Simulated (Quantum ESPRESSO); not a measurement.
Computed results, one entry a study.

```
! title: GaP (F-43m): modes at Γ and the response to a field
! method: DFT PBE, scalar-relativistic, plane waves, GBRV ultrasoft pseudopotentials
! program: Quantum ESPRESSO 7.5
! settings of one run: cutoff 55 Ry, 8×8×8 k-mesh, fixed occupations, response threshold 1.00e-18, field response on, q point (0, 0, 0)
! notes: The field response is not converged in its k mesh. ε∞, the Born charges and what follows from them are probably not converged in the k mesh. These are harmonic frequencies at zero temperature: anharmonic shifts and linewidths and thermal expansion are left out.
! space group after relaxation: F-43m
! volume per atom: 20.8 Å³
! gap on the k-mesh: 1.59 eV
! highest optical zone-centre mode (no LO-TO term): 345.4 cm⁻¹
! highest mode moved by the LO-TO term (probably not converged in the k mesh): 378.8 cm⁻¹
! mean high-frequency dielectric constant (probably not converged in the k mesh): 11.6
! largest Born charge in size (third of the trace) (probably not converged in the k mesh): 2.31 e
! mean static dielectric constant (probably not converged in the k mesh): 13.9
! imaginary optical modes at the zone centre (no q mesh in this session): none
CELL_PARAMETERS angstrom
-2.75097 0.00000 2.75097
0.00000 2.75097 2.75097
-2.75097 2.75097 0.00000
ATOMIC_POSITIONS crystal
Ga 0.00000 0.00000 0.00000
P 0.25000 0.25000 0.25000
```

Wall times in the study that this comes from, which may hold more runs than are used here (PBE, GaP, 2 atoms), on shared hosts:

| program | run | k-mesh | cutoff | hardware | runs | wall time |
| --- | --- | --- | --- | --- | --- | --- |
| Quantum ESPRESSO's pw.x | SCF | 6×6×6 | 55 Ry | 4 MPI ranks of Intel Xeon Platinum 8375C at 2.90GHz (Ice Lake) | 1 | 5.1 s |
| Quantum ESPRESSO's pw.x | cell relaxation | 8×8×8 | 66 Ry | 4 MPI ranks of Intel Xeon Platinum 8375C at 2.90GHz (Ice Lake) | 1 | 51 s |
| Quantum ESPRESSO's pw.x | SCF | 8×8×8 | 55 Ry | 4 MPI ranks of Intel Xeon Platinum 8375C at 2.90GHz (Ice Lake) | 6 | 8.2 to 14 s each |
| Quantum ESPRESSO's ph.x | phonons by linear response | 8×8×8 | 55 Ry | 4 MPI ranks of Intel Xeon Platinum 8375C at 2.90GHz (Ice Lake) | 5 | 2 to 2.2 min each |
| Quantum ESPRESSO's dynmat.x | zone-centre modes, IR and Raman | 8×8×8 | 55 Ry | 1 thread of Intel Xeon Platinum 8375C at 2.90GHz (Ice Lake) | 2 | 0.55 to 0.57 s each |

Each time is that of one step. Some steps read the files of earlier runs, which need not all be listed here.

[Host names and launcher messages were left out of these logs when they were recorded.]

[Logs are printed without paths, hosts, clocks, repeated set-up lines and the standing remarks that a program may print on its own settings, such as how far it seeks lower states.]

[Hosts, paths, dates, database ids (printed as entryN), source tags and the programs' standing remarks are cut or masked in the printed files.]
